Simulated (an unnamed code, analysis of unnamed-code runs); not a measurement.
**V_Cl (F centre) in LiCl (Fm-3m), charge −1**

Aim: the structure, spin and electronic states of V_Cl (F centre) in LiCl (Fm-3m) with charge −1. The model is a cell of 64 host atoms with 1 Cl taken out.

Calculated with the unnamed code; plane-wave PAW DFT, LDA; relaxation and single points of a defect supercell at fixed charge in a uniform background.

**1. The starting structure**

The cell holds 63 atoms: 32 Li and 31 Cl. Its edges and angles: a = 9.929 Å, b = 9.929 Å, c = 9.929 Å, α = 90.0°, β = 90.0°, γ = 90.0°. It derives from LiCl (space group Fm-3m). Nearest the centre at fractional (0.250, 0.500, 0.500): Li27 at 2.48 Å, Li56 at 2.48 Å, Li25 at 2.48 Å, Li19 at 2.48 Å, Li12 at 2.48 Å, Li28 at 2.48 Å, Cl31 at 3.51 Å, Cl21 at 3.51 Å. The cell carries charge −1.

The host's dielectric constants go in as inputs: 3.15 for the electrons alone, 9.36 with the ions, computed on the host (DFPT, PBEsol, on the LDA cell), and a cell off the functional's own equilibrium shifts the ionic part.

The cell's shortest repeat is 9.9 Å.

**2. Relaxation, LDA**

Random displacements of about 0.05 Å break the site symmetry at the start, so that the relaxation can reach a distorted minimum if there is one. Forces are taken at the zone centre alone. The cell holds 1 electron more than the neutral one, with a uniform background that keeps it neutral on the whole.

qm1.relax_smeared/input.yaml

```yaml
crystal:
  lattice:
    - [9.92897872, 0.0, 0.0]
    - [0.0, 9.92897872, 0.0]
    - [0.0, 0.0, 9.92897872]
  atoms:
    - { symbol: Li, position: [0.0, 0.0, 0.0] }
    - { symbol: Li, position: [0.0, 0.25, 0.25] }
    - { symbol: Li, position: [0.25, 0.0, 0.25] }
    - { symbol: Li, position: [0.25, 0.25, 0.0] }
    - { symbol: Cl, position: [0.0, 0.0, 0.25] }
    - { symbol: Cl, position: [0.0, 0.25, 0.0] }
    - { symbol: Cl, position: [0.25, 0.0, 0.0] }
    - { symbol: Cl, position: [0.25, 0.25, 0.25] }
    - { symbol: Li, position: [0.0, 0.0, 0.5] }
    - { symbol: Li, position: [0.0, 0.25, 0.75] }
    - { symbol: Li, position: [0.25, 0.0, 0.75] }
    - { symbol: Li, position: [0.25, 0.25, 0.5] }
    - { symbol: Cl, position: [0.0, 0.0, 0.75] }
    - { symbol: Cl, position: [0.0, 0.25, 0.5] }
    - { symbol: Cl, position: [0.25, 0.0, 0.5] }
    - { symbol: Cl, position: [0.25, 0.25, 0.75] }
    - { symbol: Li, position: [0.0, 0.5, 0.0] }
    - { symbol: Li, position: [0.0, 0.75, 0.25] }
    - { symbol: Li, position: [0.25, 0.5, 0.25] }
    - { symbol: Li, position: [0.25, 0.75, 0.0] }
    - { symbol: Cl, position: [0.0, 0.5, 0.25] }
    - { symbol: Cl, position: [0.0, 0.75, 0.0] }
    - { symbol: Cl, position: [0.25, 0.5, 0.0] }
    - { symbol: Cl, position: [0.25, 0.75, 0.25] }
    - { symbol: Li, position: [0.0, 0.5, 0.5] }
    - { symbol: Li, position: [0.0, 0.75, 0.75] }
    - { symbol: Li, position: [0.25, 0.5, 0.75] }
    - { symbol: Li, position: [0.25, 0.75, 0.5] }
    - { symbol: Cl, position: [0.0, 0.5, 0.75] }
    - { symbol: Cl, position: [0.0, 0.75, 0.5] }
    - { symbol: Cl, position: [0.25, 0.75, 0.75] }
    - { symbol: Li, position: [0.5, 0.0, 0.0] }
    - { symbol: Li, position: [0.5, 0.25, 0.25] }
    - { symbol: Li, position: [0.75, 0.0, 0.25] }
    - { symbol: Li, position: [0.75, 0.25, 0.0] }
    - { symbol: Cl, position: [0.5, 0.0, 0.25] }
    - { symbol: Cl, position: [0.5, 0.25, 0.0] }
    - { symbol: Cl, position: [0.75, 0.0, 0.0] }
    - { symbol: Cl, position: [0.75, 0.25, 0.25] }
    - { symbol: Li, position: [0.5, 0.0, 0.5] }
    - { symbol: Li, position: [0.5, 0.25, 0.75] }
    - { symbol: Li, position: [0.75, 0.0, 0.75] }
    - { symbol: Li, position: [0.75, 0.25, 0.5] }
    - { symbol: Cl, position: [0.5, 0.0, 0.75] }
    - { symbol: Cl, position: [0.5, 0.25, 0.5] }
    - { symbol: Cl, position: [0.75, 0.0, 0.5] }
    - { symbol: Cl, position: [0.75, 0.25, 0.75] }
    - { symbol: Li, position: [0.5, 0.5, 0.0] }
    - { symbol: Li, position: [0.5, 0.75, 0.25] }
    - { symbol: Li, position: [0.75, 0.5, 0.25] }
    - { symbol: Li, position: [0.75, 0.75, 0.0] }
    - { symbol: Cl, position: [0.5, 0.5, 0.25] }
    - { symbol: Cl, position: [0.5, 0.75, 0.0] }
    - { symbol: Cl, position: [0.75, 0.5, 0.0] }
    - { symbol: Cl, position: [0.75, 0.75, 0.25] }
    - { symbol: Li, position: [0.5, 0.5, 0.5] }
    - { symbol: Li, position: [0.5, 0.75, 0.75] }
    - { symbol: Li, position: [0.75, 0.5, 0.75] }
    - { symbol: Li, position: [0.75, 0.75, 0.5] }
    - { symbol: Cl, position: [0.5, 0.5, 0.75] }
    - { symbol: Cl, position: [0.5, 0.75, 0.5] }
    - { symbol: Cl, position: [0.75, 0.5, 0.5] }
    - { symbol: Cl, position: [0.75, 0.75, 0.75] }
  host:
    repeats: [2, 2, 2]
    atoms:
      - { symbol: Li, position: [0.0, 0.0, 0.0] }
      - { symbol: Li, position: [0.0, 0.5, 0.5] }
      # ... 6 more atoms of the perfect host
total_charge: -1
basis:
  ecutwfc: 420
  xc_grid: 2
hamiltonian:
  xc: lda
kpoints:
  mp_grid: { grid: [1, 1, 1] }
scf:
  occupations: { method: fermi_dirac, width: 0.01 }
  max_iter: 60
output:
  forces: true
  charged_corrections:
    epsilon: 3.15
    static_epsilon: 9.36
    defect_position: [0.25, 0.5, 0.5]
relax:
  f_tol: 0.01
  max_steps: 80
  random_displacement: { amplitude: 0.05, seed: 7307 }
checkpoint:
  write: "../qm1.relax_smeared.run"
  compress: false
  write_wavefunctions: true
  write_every: 100000
```

Run with:

```bash
> dft run input.yaml --threads 4 --pin off --max-ram 7536MiB --backend cpu --events-out ev --progress --plain --runs-dir out
```

Numbers of over 12 decimals in the logs are rounded to 6 here.

The program printed:

```text
[... repeated set-up lines and file paths are left out, and long positions are rounded to six places ...]
Engine: dft, aarch64-unknown-linux-gnu
Pseudopotentials: kind: paw
Pseudopotential: Li, paw, valence charge 3, recommended cutoff 420 eV (normal), Li.paw
Pseudopotential: Cl, paw, valence charge 7, recommended cutoff 420 eV (normal), Cl.paw
Functional definition: SPW92
  exchange = slater_x
  correlation = pw_c
Crystal: 63 atoms, lattice volume = 978.845 Å³
Basis set: ecut = 420 eV, 19213 PW (Γ), exchange–correlation on 144×144×144 points (8 copies of the dense FFT grid, shifted against one another)
Bands: 220, of which v1, the nominal top of the filled ones, is band 157 counted from 1 (156 counted from 0)
Symmetry: 1 space group operations
k-points: 1
Non-local potential: Li, projectors of the file, l = 0: 3, l = 1: 2, l = 2: 1
Non-local potential: Cl, projectors of the file, l = 0: 2, l = 1: 2, l = 2: 2
PAW form: soft (Blöchl's): semilocal exchange-correlation on the pseudo side does not see the compensation charge
PAW frozen core: Cl, regenerated for the run's functional, and the local potential with it (the file was generated under x = pbe(κ = 0.804, μ = 0.219515), c = pbe(β = 0.066725))
PAW one-centre angular grid: Li, 110 points (default); XC on 64 Gauss nodes
PAW one-centre angular grid: Cl, 110 points (default); XC on 64 Gauss nodes
Initial density: superposition of atomic densities (neutral atoms scaled as one to the charged cell's electrons: chi_scale 0, normalization atom), corrected by the library's trained network
Initial wavefunctions: pseudopotential atomic-orbital guess
Functional: x = slater, c = lda
SCF iter   1: F=—  HF=-38928.239560 eV  |F-HF|=—  |Δ(HF+E_count)|=         —  Δρ=1.15e-2  dr2=4.98e0  ethr=1.77e-3  ⟨swp⟩=11.0  Hψ=1313  notcnv=0  defer=23
preconditioner: auto → Resta (q_TF=auto, 2.257 Å⁻¹)  ε∞=3.1  [insulator: Δε(μ)=2.830 eV  Ē_g=12.913 eV  σ=0.010 eV  W_gap=1.00  n_scr=178 (ndim 8)  ℏωp=18.8 eV  f_vac=0.000  D(μ)=0.00/eV (n_scr^D=0)  ε∞_Penn≈3.1]
SCF iter   2: F=—  HF=-38926.989292 eV  |F-HF|=—  |Δ(HF+E_count)|=    1.25e0  Δρ=6.30e-3  dr2=1.47e0  ethr=1.59e-3  ⟨swp⟩=2.0  Hψ=258  notcnv=0  defer=57
SCF iter   3: F=—  HF=-38926.463391 eV  |F-HF|=—  |Δ(HF+E_count)|=   5.26e-1  Δρ=1.23e-3  dr2=2.81e-2  ethr=4.67e-4  ⟨swp⟩=3.0  Hψ=260  notcnv=0  defer=58
SCF iter   4: F=—  HF=-38926.456015 eV  |F-HF|=—  |Δ(HF+E_count)|=   7.38e-3  Δρ=3.73e-4  dr2=2.67e-3  ethr=8.95e-6  ⟨swp⟩=3.0  Hψ=331  notcnv=0  defer=58
SCF iter   5: F=—  HF=-38926.455302 eV  |F-HF|=—  |Δ(HF+E_count)|=   7.12e-4  Δρ=8.89e-5  dr2=1.96e-4  ethr=8.50e-7  ⟨swp⟩=2.0  Hψ=261  notcnv=0  defer=58
SCF iter   6: F=—  HF=-38926.456126 eV  |F-HF|=—  |Δ(HF+E_count)|=   8.24e-4  Δρ=2.76e-5  dr2=1.49e-5  ethr=6.25e-8  ⟨swp⟩=2.0  Hψ=256  notcnv=0  defer=58
SCF iter   7: F=-38926.456122 eV  HF=-38926.456122 eV  |F-HF|=3.34e-7  |Δ(HF+E_count)|=   4.06e-6  Δρ=4.80e-6  dr2=5.41e-7  ethr=7.96e-10  ⟨swp⟩=5.0  Hψ=633  notcnv=0
SCF 1 converged in 7 iterations: F = -38926.456122 eV  dr2 = 5.41e-7
  greatest PAW one-centre occupation: 1.000 electrons in one spin orbital (limit 2), on the Li atom at site 8 (counted from 0), in its partial waves of l = 0
relax step   1: F+E_penalty+E_count = -38926.45612203 eV  Δ(F+E_penalty+E_count) = +0.000e0 eV  max|allowed force component| = 4.927e-1 eV/Å  Δτ_max = 0.0000 Å  (7 SCF iters, dr2 threshold 2.50e-6 eV, accepted)
[... the SCF cycles and remarks between the steps are left out from here to the last step ...]
relax step   2: F+E_penalty+E_count = -38926.91968675 eV  Δ(F+E_penalty+E_count) = -4.636e-1 eV  max|allowed force component| = 2.941e-1 eV/Å  Δτ_max = 0.1788 Å  (5 SCF iters, dr2 threshold 1.52e-5 eV, accepted)
relax step   3: F+E_penalty+E_count = -38927.11467053 eV  Δ(F+E_penalty+E_count) = -1.950e-1 eV  max|allowed force component| = 9.477e-2 eV/Å  Δτ_max = 0.1954 Å  (6 SCF iters, dr2 threshold 5.41e-6 eV, accepted)
relax step   4: F+E_penalty+E_count = -38927.14879491 eV  Δ(F+E_penalty+E_count) = -3.412e-2 eV  max|allowed force component| = 1.025e-2 eV/Å  Δτ_max = 0.0629 Å  (5 SCF iters, dr2 threshold 9.33e-7 eV, accepted)
SCF iter   1: F=—  HF=-38927.148531 eV  |F-HF|=—  |Δ(HF+E_count)|=         —  Δρ=3.08e-4  dr2=9.25e-4  ethr=4.31e-6  ⟨swp⟩=6.0  Hψ=585  notcnv=0  defer=59
SCF iter   2: F=—  HF=-38927.148402 eV  |F-HF|=—  |Δ(HF+E_count)|=   1.29e-4  Δρ=1.60e-4  dr2=2.33e-4  ethr=2.94e-7  ⟨swp⟩=2.0  Hψ=254  notcnv=0  defer=59
SCF iter   3: F=—  HF=-38927.148328 eV  |F-HF|=—  |Δ(HF+E_count)|=   7.48e-5  Δρ=1.83e-5  dr2=4.88e-6  ethr=7.43e-8  ⟨swp⟩=2.0  Hψ=292  notcnv=0  defer=59
SCF iter   4: F=—  HF=-38927.149280 eV  |F-HF|=—  |Δ(HF+E_count)|=   9.52e-4  Δρ=4.97e-6  dr2=1.95e-7  ethr=1.56e-9  ⟨swp⟩=2.0  Hψ=292  notcnv=0  defer=59
SCF iter   5: F=-38927.149280 eV  HF=-38927.149280 eV  |F-HF|=5.47e-9  |Δ(HF+E_count)|=   5.07e-8  Δρ=1.01e-6  dr2=1.23e-8  ethr=3.18e-11  ⟨swp⟩=4.0  Hψ=513  notcnv=0
SCF 5 converged in 5 iterations: F = -38927.149280 eV  dr2 = 1.23e-8
relax step   5: F+E_penalty+E_count = -38927.14927983 eV  Δ(F+E_penalty+E_count) = -4.849e-4 eV  max|allowed force component| = 4.004e-3 eV/Å  Δτ_max = 0.0161 Å  (5 SCF iters, accepted)
NSCF: frozen V_eff on 1 k-points
the band table was solved once a step of the walk had ended and its energy, with any forces and stress, was formed, with the checks that follow a solve (1064 applications of the Hamiltonian). They found nothing against the state; [...]
SCF converged after 5 iterations
Free energy (F): -38927.149280 eV
Harris-Foulkes:  -38927.149280 eV  (|F-HF|=5.47e-9)
Internal energy: -38927.149280 eV  (E = F + TS)
E sigma→0 (E₀):  -38927.149280 eV
Fermi energy:    7.585005 eV
--- Per-component energies (eV) ---
  E_band       = -3104.052305
  E_kinetic    = 5750.783660
  E_local      = -9851.506217  (includes V_loc(G=0)·N_el)
  E_nonlocal   = -115.596719
  E_hartree    = 2842.427383
  E_xc         = -3660.787429
  E_vxc        = -4257.297554  (∫ρ·V_xc dr)
  E_paw        = -19978.995779  (= ΣΔE_a)
  E_vpaw       = -315.293519  (= ΣTr[D̂ρ^β])
  E_aug_tail   = 0.003568  (compensation charges beyond the density's cutoff)
  E_ewald      = -13919.382990
  E_core_change = 5.905244  (= ΣΔE_core)
  E_smearing   = -0.000000  (= −TS)
  E_closure    = -0.000000  (closes the sum)
  E_deformation_potential = -12.326512  (in the stress; not in F)
  Σ components = -38927.149280   (vs F -38927.149280, Δ=0.00e0)
--- Forces (eV/Å), atoms counted from 1 ---
  atom   1  Li    -0.00005001    -0.00010596    -0.00011265
  atom   2  Li    -0.00077086    -0.00081866    -0.00078576
  [... 9 atoms left out ...]
  atom  12  Li     0.00017029     0.00194491    -0.00005271
  [... 6 atoms left out ...]
  atom  19  Li    -0.00016087    -0.00019690     0.00339458
  [... 1 atom left out ...]
  atom  21  Cl     0.00067281    -0.00005297     0.00092587
  [... 2 atoms left out ...]
  atom  24  Cl     0.00013609    -0.00065989     0.00113676
  atom  25  Li     0.00322896    -0.00031844     0.00010849
  [... 1 atom left out ...]
  atom  27  Li     0.00008869    -0.00023691    -0.00307610
  atom  28  Li    -0.00023361    -0.00400545     0.00012090
  [... 2 atoms left out ...]
  atom  31  Cl     0.00020970    -0.00068660    -0.00105125
  [... 24 atoms left out ...]
  atom  56  Li    -0.00263655    -0.00026651    -0.00041280
  [... 3 atoms left out ...]
  atom  60  Cl    -0.00073068     0.00009449    -0.00090199
  [... 3 atoms left out ...]
  max |Σ_I F_I| component: 6.34e-5 eV/Å
--- Charged-cell corrections in eV (Makov–Payne, q = -1.000 e, ε = 9.360) ---
  F (periodic)     = -38927.149280  (uncorrected; the corrections below are reported, never added to it)
  E_corr1          = +0.219809  (monopole, q²α_M/2εL)
  F Makov-Payne    = -38926.929470  (F + E_corr1; no measured alignment; for a localised charge, not one spread in a band: unchecked)
  no potential alignment in this run, which stands beside a crystal: run the host's input off dft write-host-input, and read the two finished runs by dft place-levels (neither reads a slab, a wire or a sheet, whose cell leaves a vacuum)
--- Band table (eV) ---
  k-point 0: bands = ["-40.2556", "-40.2538", "-40.2537", "-40.2537", [... 212 left out ...] "12.0791", "12.0792", "12.1312", "12.1313"]
--- Relaxed structure (5 steps of the walk, 5 accepted, 0 SCFs on fresh bases) ---
  F+E_penalty+E_count = -38927.14927983 eV   max|allowed force component| = 4.004e-3 eV/Å
  atoms:
    - { symbol: Li, position: [0.002253, 0.000464, -0.000518] }
    - { symbol: Li, position: [0.002003, 0.252240, 0.251256] }
    [... 9 atoms left out ...]
    - { symbol: Li, position: [0.250188, 0.281060, 0.499472] }
    [... 6 atoms left out ...]
    - { symbol: Li, position: [0.250216, 0.500502, 0.279783] }
    [... 1 atom left out ...]
    - { symbol: Cl, position: [-0.000488, 0.500459, 0.248754] }
    [... 2 atoms left out ...]
    - { symbol: Cl, position: [0.250204, 0.751154, 0.248727] }
    - { symbol: Li, position: [0.030547, 0.500526, 0.499460] }
    [... 1 atom left out ...]
    - { symbol: Li, position: [0.250183, 0.500505, 0.719114] }
    - { symbol: Li, position: [0.250207, 0.720281, 0.499457] }
    [... 2 atoms left out ...]
    - { symbol: Cl, position: [0.250190, 0.751148, 0.750212] }
    [... 24 atoms left out ...]
    - { symbol: Li, position: [0.469749, 0.500490, 0.499504] }
    [... 3 atoms left out ...]
    - { symbol: Cl, position: [0.500906, 0.500427, 0.750180] }
    [... 3 atoms left out ...]
```

Wall time 22 s (4 threads of Arm Neoverse V1, shared host); peak memory 0.92 GiB.

Step by step:

| step | energy less that of the first step (eV) | largest force component (eV/Å) |
| --- | --- | --- |
| 1 | 0.0000 | 0.4927 |
| 2 | -0.4636 | 0.2941 |
| 3 | -0.6585 | 0.0948 |
| 4 | -0.6927 | 0.0103 |
| 5 | -0.6932 | 0.0040 |

The atoms that moved most (Å, from the sites as typed, ahead of the random displacement, the mean shift of all atoms taken out):

| atom | dx | dy | dz | length |
| --- | --- | --- | --- | --- |
| Li12 | 0.000 | 0.304 | 0.000 | 0.304 |
| Li56 | -0.302 | 0.000 | 0.000 | 0.302 |
| Li27 | 0.000 | 0.001 | -0.301 | 0.301 |
| Li25 | 0.301 | 0.001 | 0.000 | 0.301 |
| Li19 | 0.000 | 0.001 | 0.301 | 0.301 |
| Li28 | 0.000 | -0.300 | 0.000 | 0.300 |
| Li59 | 0.000 | -0.049 | 0.000 | 0.049 |
| Li58 | 0.000 | 0.000 | -0.049 | 0.049 |

The largest force component ends at 0.0040 eV/Å, within the tolerance of 0.01 eV/Å. The energy fell by 0.69 eV, counted from the randomly displaced start.

Neighbours of the ideal centre at the end:

| atom | distance (Å) |
| --- | --- |
| Li12 | 2.174 |
| Li27 | 2.176 |
| Li25 | 2.179 |
| Li56 | 2.182 |
| Li19 | 2.187 |
| Li28 | 2.187 |
| Cl16 | 3.513 |
| Cl29 | 3.515 |
| Cl14 | 3.515 |
| Cl60 | 3.518 |
| Cl45 | 3.518 |
| Cl31 | 3.520 |
| Cl8 | 3.521 |
| Cl30 | 3.522 |
| Cl21 | 3.523 |
| Cl61 | 3.525 |

(Part 1 of 2 ends here.)

[Logs are printed without paths, hosts, clocks, repeated set-up lines and the standing remarks that a program may print on its own settings, such as how far it seeks lower states.]

[Hosts, paths, dates, database ids (printed as entryN), source tags and the programs' standing remarks are cut or masked in the printed files.]

[A defect's name tells the site on which it was built; relaxed atoms can leave that site.]

[For some hosts the program warned that the k-mesh of the response run may be too coarse for force constants and the static dielectric constant; such warnings are not shown here.]
